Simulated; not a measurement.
# NaFeO2: easy axis and its convergence, part 2 of 2

Spin–orbit coupling ties the moments of NaFeO2 to the lattice. Along which direction, and how strongly?

Plane-wave spin-polarised DFT; first run at PBEsol with U = 4.5 eV on Fe d; each input names its own settings.

So far, kernel scale: step 3 (anisotropy on a 8×8×4 mesh) 1.02.

The database entry behind the starting cell differs from later determinations by our own check (an axis about 1.0 % short against later determinations), so it need not match the best structure at ambient conditions.

In doubt: with these light elements the anisotropy can lie near the numerical noise, which bears on the anisotropy.

## (4) Anisotropy on a 18×18×9 mesh

Level of this step: PBEsol with U = 4.5 eV on Fe d; plane-wave spin-polarised DFT, collinear, default PAW files, magnetocrystalline anisotropy from one run's states.

Differences of this size are sensitive to the sampling, so the pass is repeated on another mesh.

File input.yaml:

```yaml
crystal:
  lattice:
    - [1.5093688722, 0.8714345246, 5.311356463]
    - [-1.5093688722, 0.8714345246, 5.311356463]
    - [0.0, -3.4857380986, 10.622712926]
  atoms:
    - { symbol: Na, position: [0.0, 0.0, 0.0] }
    - { symbol: Na, position: [0.0, 0.0, 0.5] }
    - { symbol: Fe, position: [0.5, 0.5, 0.25], spin: 3.8 }
    - { symbol: Fe, position: [0.5, 0.5, 0.75], spin: -3.8 }
    - { symbol: O, position: [0.778, 0.778, 0.389] }
    - { symbol: O, position: [0.778, 0.778, 0.889] }
    - { symbol: O, position: [0.222, 0.222, 0.111] }
    - { symbol: O, position: [0.222, 0.222, 0.611] }
magnetization:
  spin_polarized: true
kpoints:
  mp_grid: { grid: [10, 10, 5] }
hamiltonian:
  xc: pbesol
  hubbard: { sites: [{ species: Fe, l: d, u_eff: 4.5 }] }
scf:
  occupations: { method: fermi_dirac, width: 0.05 }
  lower_state_search: "off"
output:
  eigenstates:
    nscf_kmesh: { grid: [18, 18, 9] }
    top_band: c74
    magnetocrystalline_anisotropy: {}
checkpoint:
  read: ground.run
```

Launch:

```
$ dft run input.yaml --threads 4 --pin off --max-ram 8192MiB --backend cpu --events-out ev --progress --plain --runs-dir out
```

Numbers of over 12 decimals in the logs are rounded to 6 here.

Log:

```text
[...]
Crystal: 8 atoms, lattice volume = 83.833 Å³
Basis set: ecut = 420 eV, 1629 PW (Γ), FFT grids on a1−a2, a2, −a1−a2+a3
Bands: 49, of which v1, the nominal top of the filled ones, is band 37 counted from 1 (36 counted from 0)
Symmetry: 4 space group operations
[...]
k-points: 141 of 500
[...]
SCF iter   2: F=-14088.973235 eV  HF=-14088.973235 eV  |F-HF|=4.77e-10  |Δ(HF+E_count)|=   4.30e-8  Δρ=1.70e-6 (↑1.70e-6 ↓1.70e-6)  dr2=1.49e-8  dr2_m=1.05e-10  M=0.000 μB ∫|m|=8.875 μB  ethr=9.24e-11  ⟨swp⟩=6.0  Hψ=43760  notcnv=0
SCF 1 converged in 2 iterations: F = -14088.973235 eV  dr2 = 1.49e-8
[...]
Magnetocrystalline anisotropy: 0 of 775 k-points coupled
Magnetocrystalline anisotropy: 64 of 775 k-points coupled
[...]
Magnetocrystalline anisotropy: 775 of 775 k-points coupled
SCF converged after 2 iterations
Magnetization: 0.0000 μB (37.0000 up, 37.0000 down)
Absolute magnetization: 8.8828 μB (∫|ρ↑−ρ↓|, with the PAW one-centre terms)
[...]
Per-site moments (μB) at R_I (Å): [(6.567573676575593e-10, 1.025844), (6.567574120839539e-10, 1.025844), (3.826267, 0.805692), (-3.826267, 0.805692), (0.083464, 0.805692), (-0.083464, 0.805692), (0.083464, 0.805692), (-0.083464, 0.805692)]
Free energy (F): -14088.973235 eV
[...]
Internal energy: -14088.973235 eV  (E = F + TS)
E sigma→0 (E₀):  -14088.973235 eV
Entropy (-TS):   -0.000000 eV (-0.000 meV/atom)
Fermi energy:    10.672206 eV
[...]
--- Band table (eV; the first three rows and the last of 282) ---
  k-point 0 ↑: bands = [... 33 lower, 8.0615, 8.0707, 9.3568, 9.5099, 11.6443, 11.9515, 12.1125, 12.5091, ... 8 higher]
  k-point 1 ↑: bands = [... 33 lower, 7.9195, 8.0066, 9.1800, 9.6619, 11.6517, 12.0245, 12.0519, 12.8817, ... 8 higher]
  k-point 2 ↑: bands = [... 33 lower, 7.9650, 8.3655, 8.6583, 9.8885, 11.6111, 11.9416, 12.1308, 12.8181, ... 8 higher]
  k-point 140 ↓: bands = [... 33 lower, 7.7701, 8.0517, 8.8533, 9.9019, 11.5487, 11.9396, 12.0827, 12.7151, ... 8 higher]
Occupation matrices written to <dir>
```

The job ended after 4.4 min (4 threads of Arm Neoverse V2, shared host; peak memory 4.3 GiB; 17 min of CPU time).

Read from the output:

```
free energy                     : -14088.9732 eV
gap by band count               : 1.579 eV
symmetry operations             : 4
final state                     : antiferromagnetic
electrons in the Hubbard shells : 5.849, 5.849 electrons
kernel scale                    : 1.023
Goldstone residual              : 0.008505
```

Force theorem, second variation; meV a cell from the first direction. Anisotropy, by row:

```
  x        y       z  energy (meV)  energy tetrahedra (meV)  beyond first order (meV)  spread (meV)  spread tetrahedra (meV)  on atom Na1 (meV)  on atom Na2 (meV)  on atom Fe3 (meV)  on atom Fe4 (meV)  on atom O5 (meV)
  0   0.1619  0.9868             0                        0                   0.01489             0                        0                  0                  0                  0                  0                 0
  0  -0.9868  0.1619       -0.7765                  -0.7765                   0.01864       0.00654                 0.006541            1.30e-5            1.30e-5            -0.3889            -0.3889          0.009718
  1        0       0       -0.5534                  -0.5534                   0.01368      0.005504                 0.005504            4.16e-4            4.16e-4            -0.2615            -0.2615           8.95e-4
  0  -0.5833  0.8123       -0.2008                  -0.2008                   0.01673       0.01224                  0.01224           -1.25e-4           -1.25e-4            -0.1101            -0.1101          0.009227
  0   0.8123  0.5833       -0.5608                  -0.5608                   0.01704      0.005556                 0.005556            1.40e-4            1.40e-4            -0.2752            -0.2752           4.08e-4
0.8  -0.4154   0.433       -0.4841                  -0.4841                   0.01592       0.00119                  0.00119            2.21e-4            2.21e-4            -0.2316            -0.2316          0.004466
```

The directions spread over 0.776 meV a cell, the easiest of those tried, (0.00, -0.99, 0.16), lying 81° from the conventional c axis. The largest of the run's measures of uncertainty (scatter between sub-meshes where computed, gap between the sums, terms beyond first order) is 0.0186 meV.

## (5) Convergence

```
   mesh  range of energies (meV a cell)  easiest, from c (°)     time
  8×8×4                           0.775                   81     59 s
18×18×9                           0.776                   81  4.4 min
```

## (6) What came out

* easiest direction tried: (0.00, -0.99, 0.16)
* angle of the lowest from c: 81°
* spread of the directions' energies: 0.776 meV a cell

What this shows: On the finest mesh the easiest of the directions tried lies 81° from the c axis, and turning to the hardest one tried costs 0.776 meV a cell of 8 atoms; the run's largest measure of uncertainty is 0.0186 meV. Between the last two meshes the direction of the smeared sum stays and the size goes from 0.775 to 0.776 meV. The run's own quadratic fit puts the easiest axis at (0.00, -1.00, -0.05), 87° from c, and the hardest at (0.00, -0.05, 1.00), 0.856 meV higher.

What this leaves open: The anisotropy comes from the force theorem. The anisotropy from dipole–dipole forces, which matters for large moments, is not included. The cell is a database entry; whether it is the phase that this substance takes at low temperature was not checked, so the results belong to this structure alone. The program's own search for lower states was off in the run that this rests on.

[Logs and program files are shortened in this print: banners, set-up blocks, solver, clock and traceback lines can be left out without a mark of their own.]

[Logs are printed without paths, hosts, clocks, repeated set-up lines and the standing remarks that a program may print on its own settings, such as how far it seeks lower states.]

[Hosts, paths, dates, database ids (printed as entryN), source tags and the programs' standing remarks are cut or masked in the printed files.]

[Where a cell is said to come from a database of computed structures, the database is the Materials Project.]
